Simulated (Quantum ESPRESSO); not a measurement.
# GaAs (F-43m): phonons against volume

Aim: how the vibrations of GaAs shift with volume, and the expansion that follows.

What experiment has found for this phase:
- volume expansion coefficient 16.2 1e-6/K, heat capacity C_P per formula unit 46.8 J/mol/K and bulk modulus 74.8 GPa near room temperature (given in “High-Throughput Prediction of Finite-Temperature Properties using the Quasi-Harmonic Approximation”, 2016, arXiv:1603.06924)

Program: Quantum ESPRESSO 7.5. Level of theory: DFT LDA, scalar-relativistic, plane waves, GBRV ultrasoft pseudopotentials. Results are calculated unless marked as measured.

## (1) Set-up

It takes space group F-43m (No. 216, cubic). Conventional cell: a = 5.654 Å, b = 5.654 Å, c = 5.654 Å, α = 90.00°, β = 90.00°, γ = 90.00°. Ga has 4 As at 2.45 Å nearest. Nearest to As lie 4 Ga at 2.45 Å. Farther neighbours are not listed.

Structure file:

```cif
data_structure
_symmetry_space_group_name_H-M 'P 1'
_symmetry_Int_Tables_number 1
_cell_length_a 3.9978
_cell_length_b 3.9978
_cell_length_c 3.9978
_cell_angle_alpha 60.000
_cell_angle_beta 60.000
_cell_angle_gamma 60.000
_cell_volume 45.18
loop_
_atom_site_label
_atom_site_type_symbol
_atom_site_fract_x
_atom_site_fract_y
_atom_site_fract_z
_atom_site_occupancy
Ga1 Ga 0.00000 0.00000 0.00000 1
As2 As 0.25000 0.25000 0.25000 1
```

## (2) A first coarse run

Before spending time, one coarse run tells the gap and the pressure of the starting cell.

Input file probe.in:

```
&CONTROL
  calculation = 'scf'
  prefix      = 'x'
  outdir      = './tmp'
  pseudo_dir  = './pseudo'
  tprnfor     = .true.
  tstress     = .true.
  verbosity   = 'high'
/
&SYSTEM
  ibrav       = 0
  nat         = 2
  ntyp        = 2
  ecutwfc     = 45.0
  ecutrho     = 270.0
  occupations = 'smearing'
  smearing    = 'gaussian'
  degauss     = 0.01
/
&ELECTRONS
  conv_thr         = 1.0d-07
  mixing_beta      = 0.7
  electron_maxstep = 100
/
ATOMIC_SPECIES
 Ga     69.7230  Ga.upf
 As     74.9216  As.upf
CELL_PARAMETERS angstrom
     0.000000000    2.826850000    2.826850000
     2.826850000    0.000000000    2.826850000
     2.826850000    2.826850000    0.000000000
ATOMIC_POSITIONS crystal
 Ga     0.000000000   0.000000000   0.000000000
 As     0.250000000   0.250000000   0.250000000
K_POINTS automatic
 6 6 6 0 0 0
```

Launch:

```console
> OMP_NUM_THREADS=1 mpirun -n 4 pw.x -nk 4 -in probe.in > probe.out
```

The log of the run:

```text
Program PWSCF v.7.5

     This program is part of the open-source Quantum ESPRESSO suite
     for quantum simulation of materials; please cite
         "P. Giannozzi et al., J. Phys.:Condens. Matter 21 395502 (2009);
         "P. Giannozzi et al., J. Phys.:Condens. Matter 29 465901 (2017);
         "P. Giannozzi et al., J. Chem. Phys. 152 154105 (2020);
     in publications or presentations arising from this work. More details at

     Message from routine setup:
     using ibrav=0 with symmetry is DISCOURAGED, use correct ibrav instead

     G-vector sticks info
     --------------------
     sticks:   dense  smooth     PW     G-vecs:    dense   smooth      PW
     Sum        1069     703    211                22995    12387    2109

     Using Slab Decomposition

     bravais-lattice index     =            0
     lattice parameter (alat)  =       7.5547  a.u.
     unit-cell volume          =     304.8842 (a.u.)^3
     number of atoms/cell      =            2
     number of atomic types    =            2
     number of electrons       =        24.00
     number of Kohn-Sham states=           16
     kinetic-energy cutoff     =      45.0000  Ry
     charge density cutoff     =     270.0000  Ry
     scf convergence threshold =      1.0E-07
     mixing beta               =       0.7000
     number of iterations used =            8  plain     mixing
     Exchange-correlation= SLA  PZ   NOGX NOGC
                           (   1   1   0   0   0   0   0)

     celldm(1)=   7.554690  celldm(2)=   0.000000  celldm(3)=   0.000000
     celldm(4)=   0.000000  celldm(5)=   0.000000  celldm(6)=   0.000000

     crystal axes: (cart. coord. in units of alat)
               a(1) = (   0.000000   0.707107   0.707107 )
               a(2) = (   0.707107   0.000000   0.707107 )
               a(3) = (   0.707107   0.707107   0.000000 )

     reciprocal axes: (cart. coord. in units 2 pi/alat)
               b(1) = ( -0.707107  0.707107  0.707107 )
               b(2) = (  0.707107 -0.707107  0.707107 )
               b(3) = (  0.707107  0.707107 -0.707107 )

     PseudoPot. # 1 for Ga read from file:
     ./pseudo/Ga.upf
     Pseudo is Ultrasoft + core correction, Zval = 19.0
     Using radial grid of  871 points,  6 beta functions with:
                l(1) =   0
                l(2) =   0
                l(3) =   1
                l(4) =   1
                l(5) =   2
                l(6) =   2
     Q(r) pseudized with  8 coefficients,  rinner =    1.250   1.250   1.250
                                                       1.250   1.250

     PseudoPot. # 2 for As read from file:
     ./pseudo/As.upf
     Pseudo is Ultrasoft + core correction, Zval =  5.0
     Using radial grid of  875 points,  6 beta functions with:
                l(1) =   0
                l(2) =   0
                l(3) =   1
                l(4) =   1
                l(5) =   2
                l(6) =   2
     Q(r) pseudized with  8 coefficients,  rinner =    1.300   1.300   1.300
                                                       1.300   1.300

     atomic species   valence    mass     pseudopotential
     Ga               19.00    69.72300     Ga( 1.00)
     As                5.00    74.92160     As( 1.00)

     24 Sym. Ops. (no inversion) found

                                    s                        frac. trans.

      isym =  1     identity

 cryst.   s( 1) = (     1          0          0      )
                  (     0          1          0      )
                  (     0          0          1      )

 cart.    s( 1) = (  1.0000000 -0.0000000  0.0000000 )
                  ( -0.0000000  1.0000000  0.0000000 )
                  ( -0.0000000  0.0000000  1.0000000 )

      isym =  2     180 deg rotation - cart. axis [0,0,1]

 cryst.   s( 2) = (     0          1         -1      )
                  (     1          0         -1      )
                  (     0          0         -1      )

 cart.    s( 2) = ( -1.0000000  0.0000000  0.0000000 )
                  (  0.0000000 -1.0000000  0.0000000 )
                  (  0.0000000 -0.0000000  1.0000000 )

      isym =  3     180 deg rotation - cart. axis [0,1,0]

 cryst.   s( 3) = (     0         -1          1      )
                  (     0         -1          0      )
                  (     1         -1          0      )

 cart.    s( 3) = ( -1.0000000 -0.0000000 -0.0000000 )
                  (  0.0000000  1.0000000 -0.0000000 )
                  (  0.0000000  0.0000000 -1.0000000 )

      isym =  4     180 deg rotation - cart. axis [1,0,0]

 cryst.   s( 4) = (    -1          0          0      )
                  (    -1          0          1      )
                  (    -1          1          0      )

 cart.    s( 4) = (  1.0000000  0.0000000 -0.0000000 )
                  ( -0.0000000 -1.0000000 -0.0000000 )
                  ( -0.0000000 -0.0000000 -1.0000000 )

      isym =  5     120 deg rotation - cart. axis [-1,-1,-1]

 cryst.   s( 5) = (     0          0          1      )
[...]
cart.    s( 5) = (  0.0000000  1.0000000 -0.0000000 )
[...]
isym =  6     120 deg rotation - cart. axis [-1,1,1]

 cryst.   s( 6) = (     1         -1          0      )
[...]
cart.    s( 6) = ( -0.0000000 -1.0000000 -0.0000000 )
[...]
isym =  7     120 deg rotation - cart. axis [1,1,-1]

 cryst.   s( 7) = (    -1          1          0      )
[...]
cart.    s( 7) = ( -0.0000000  1.0000000  0.0000000 )
[...]
isym =  8     120 deg rotation - cart. axis [1,-1,1]

 cryst.   s( 8) = (     0          0         -1      )
[...]
cart.    s( 8) = (  0.0000000 -1.0000000  0.0000000 )
[...]
isym =  9     120 deg rotation - cart. axis [1,1,1]

 cryst.   s( 9) = (     0          1          0      )
[...]
cart.    s( 9) = ( -0.0000000  0.0000000  1.0000000 )
[...]
isym = 10     120 deg rotation - cart. axis [-1,1,-1]

 cryst.   s(10) = (    -1          0          1      )
[...]
cart.    s(10) = (  0.0000000 -0.0000000  1.0000000 )
[...]
isym = 11     120 deg rotation - cart. axis [1,-1,-1]

 cryst.   s(11) = (     1          0         -1      )
[...]
cart.    s(11) = (  0.0000000  0.0000000 -1.0000000 )
[...]
isym = 12     120 deg rotation - cart. axis [-1,-1,1]

 cryst.   s(12) = (     0         -1          0      )
[...]
-86.9815 -86.9811 -86.9811  -7.8886  -7.8599  -7.8599  -7.7862  -7.7862
    -5.4876   4.1949   6.5990   6.5990   8.4639  11.2084  11.2084  11.5535

     occupation numbers
     1.0000   1.0000   1.0000   1.0000   1.0000   1.0000   1.0000   1.0000
     1.0000   1.0000   1.0000   1.0000   0.0000   0.0000   0.0000   0.0000

          k = 0.2357 0.2357-0.2357 (  1540 PWs)   bands (ev):

   -86.9817 -86.9811 -86.9811  -7.9282  -7.8500  -7.8500  -7.7844  -7.7844
    -4.6593   1.5348   6.0512   6.0512   8.0395  11.6266  11.6266  14.0772

     occupation numbers
     1.0000   1.0000   1.0000   1.0000   1.0000   1.0000   1.0000   1.0000
     1.0000   1.0000   1.0000   1.0000   0.0000   0.0000   0.0000   0.0000

          k =-0.3536-0.3536 0.3536 (  1538 PWs)   bands (ev):

   -86.9814 -86.9812 -86.9812  -7.9459  -7.8464  -7.8464  -7.7821  -7.7821
    -4.0414   0.2754   5.8361   5.8361   7.8195  11.5651  11.5651  14.5692

     occupation numbers
     1.0000   1.0000   1.0000   1.0000   1.0000   1.0000   1.0000   1.0000
     1.0000   1.0000   1.0000   1.0000   0.0000   0.0000   0.0000   0.0000

          k = 0.2357 0.0000-0.0000 (  1531 PWs)   bands (ev):

[...]
occupation numbers
[...]
k = 0.3536 0.1179-0.1179 (  1549 PWs)   bands (ev):

[...]
occupation numbers
[...]
k =-0.2357-0.4714 0.4714 (  1555 PWs)   bands (ev):

[...]
occupation numbers
[...]
k =-0.1179-0.3536 0.3536 (  1557 PWs)   bands (ev):

[...]
occupation numbers
[...]
k = 0.0000-0.2357 0.2357 (  1558 PWs)   bands (ev):

[...]
occupation numbers
[...]
k = 0.4714 0.0000-0.0000 (  1580 PWs)   bands (ev):

[...]
occupation numbers
[...]
k =-0.1179-0.5893 0.5893 (  1567 PWs)   bands (ev):

[...]
occupation numbers
[...]
k =-0.0000-0.4714 0.4714 (  1550 PWs)   bands (ev):

[...]
occupation numbers
[...]
k =-0.7071 0.0000 0.0000 (  1588 PWs)   bands (ev):

[...]
occupation numbers
[...]
k =-0.2357-0.4714 0.7071 (  1564 PWs)   bands (ev):

[...]
occupation numbers
[...]
k =-0.1179-0.3536 0.5893 (  1556 PWs)   bands (ev):

   -86.9816 -86.9815 -86.9814  -7.9592  -7.8382  -7.8266  -7.7941  -7.7822
    -3.4906   0.4128   3.2873   4.5045  10.4898  11.2389  13.0966  14.2994

     occupation numbers
     1.0000   1.0000   1.0000   1.0000   1.0000   1.0000   1.0000   1.0000
     1.0000   1.0000   1.0000   1.0000   0.0000   0.0000   0.0000   0.0000

          k =-0.7071 0.2357 0.0000 (  1558 PWs)   bands (ev):

   -86.9817 -86.9816 -86.9813  -7.9682  -7.8300  -7.8204  -7.8012  -7.7786
    -3.2573   0.2211   3.6114   3.7507  10.1504  10.3375  14.0016  14.3003

     occupation numbers
     1.0000   1.0000   1.0000   1.0000   1.0000   1.0000   1.0000   1.0000
     1.0000   1.0000   1.0000   1.0000   0.0000   0.0000   0.0000   0.0000

     the Fermi energy is     7.1529 ev

!    total energy              =    -454.82399054 Ry
     estimated scf accuracy    <       0.00000006 Ry
     smearing contrib. (-TS)   =      -0.00002924 Ry
     internal energy E=F+TS    =    -454.82396130 Ry

     The total energy is F=E-TS. E is the sum of the following terms:
     one-electron contribution =    -407.25003257 Ry
     hartree contribution      =     211.21221222 Ry
     xc contribution           =     -78.87837574 Ry
     ewald contribution        =    -179.90776521 Ry

     convergence has been achieved in  10 iterations

     Forces acting on atoms (cartesian axes, Ry/au):

     atom    1 type  1   force =     0.00000000   -0.00000000   -0.00000000
     atom    2 type  2   force =    -0.00000000    0.00000000    0.00000000
     The non-local contrib.  to forces
     atom    1 type  1   force =    -0.00000000   -0.00000000    0.00000000
     atom    2 type  2   force =    -0.00000000   -0.00000000    0.00000000
     The ionic contribution  to forces
     atom    1 type  1   force =    -0.00000000   -0.00000000   -0.00000000
     atom    2 type  2   force =    -0.00000000   -0.00000000   -0.00000000
     The local contribution  to forces
     atom    1 type  1   force =     0.00000000    0.00000000    0.00000000
     atom    2 type  2   force =    -0.00000000    0.00000000   -0.00000000
     The core correction contribution to forces
     atom    1 type  1   force =    -0.00000000    0.00000000    0.00000000
     atom    2 type  2   force =     0.00000000    0.00000000   -0.00000000
     The Hubbard contrib.    to forces
     atom    1 type  1   force =     0.00000000    0.00000000    0.00000000
     atom    2 type  2   force =     0.00000000    0.00000000    0.00000000
     The SCF correction term to forces
     atom    1 type  1   force =    -0.00000000    0.00000000    0.00000000
     atom    2 type  2   force =    -0.00000000    0.00000000   -0.00000000

     Total force =     0.000000     Total SCF correction =     0.000000

     Computing stress (Cartesian axis) and pressure

          total   stress  (Ry/bohr**3)                   (kbar)     P=      -24.67
  -0.00016770  -0.00000000   0.00000000          -24.67       -0.00        0.00
  -0.00000000  -0.00016770   0.00000000           -0.00      -24.67        0.00
   0.00000000   0.00000000  -0.00016770            0.00        0.00      -24.67

     kinetic stress (kbar)   8799.53     -0.00     -0.00
                               -0.00   8799.53     -0.00
                                0.00     -0.00   8799.53

     local   stress (kbar)  -8063.43     -0.00      0.00
                               -0.00  -8063.43     -0.00
                                0.00     -0.00  -8063.43

     nonloc. stress (kbar)   1475.58     -0.00     -0.00
                               -0.00   1475.58     -0.00
                               -0.00      0.00   1475.58

     hartree stress (kbar)  33969.61      0.00      0.00
                                0.00  33969.61     -0.00
                                0.00     -0.00  33969.61

     exc-cor stress (kbar)   9916.83      0.00      0.00
                                0.00   9916.83      0.00
                                0.00      0.00   9916.83

     corecor stress (kbar) -17187.93     -0.00     -0.00
                               -0.00 -17187.93     -0.00
                               -0.00     -0.00 -17187.93

     ewald   stress (kbar) -28934.86      0.00      0.00
                                0.00 -28934.86      0.00
                                0.00      0.00 -28934.86

     hubbard stress (kbar)      0.00      0.00      0.00
                                0.00      0.00      0.00
                                0.00      0.00      0.00

     DFT-D   stress (kbar)      0.00      0.00      0.00
[...]
XDM     stress (kbar)      0.00      0.00      0.00
[...]
dft-nl  stress (kbar)      0.00      0.00      0.00
                                0.00      0.00      0.00
                                0.00      0.00      0.00

     TS-vdW  stress (kbar)      0.00      0.00      0.00
                                0.00      0.00      0.00
                                0.00      0.00      0.00

     MDB     stress (kbar)      0.00      0.00      0.00
                                0.00      0.00      0.00
                                0.00      0.00      0.00

     3D-RISM stress (kbar)      0.00      0.00      0.00
                                0.00      0.00      0.00
                                0.00      0.00      0.00

     Writing all to output data dir ./tmp/x.save/ :
     XML data file, charge density, pseudopotentials, collected wavefunctions

   JOB DONE.
```

Elapsed: 4.3 s, on 4 MPI ranks of Intel Xeon Platinum 8488C (Sapphire Rapids), shared host; 15 s of CPU time.

Numbers from this step:

```
volume per atom   : 22.59 Å³
pressure          : -2.467 GPa
gap on the k-mesh : 0.2850 eV
```

The start is under -2.5 GPa at this level and looks like an insulator or semiconductor on this mesh.

(Continued in part 2 of 6.)

[Logs are printed without paths, hosts, clocks, repeated set-up lines and the standing remarks that a program may print on its own settings, such as how far it seeks lower states.]

[Hosts, paths, dates, database ids (printed as entryN), source tags and the programs' standing remarks are cut or masked in the printed files.]

[A step with changed settings may run another functional than the one named; its input shows which.]

[Of the runs on displaced cells, only some may be shown.]
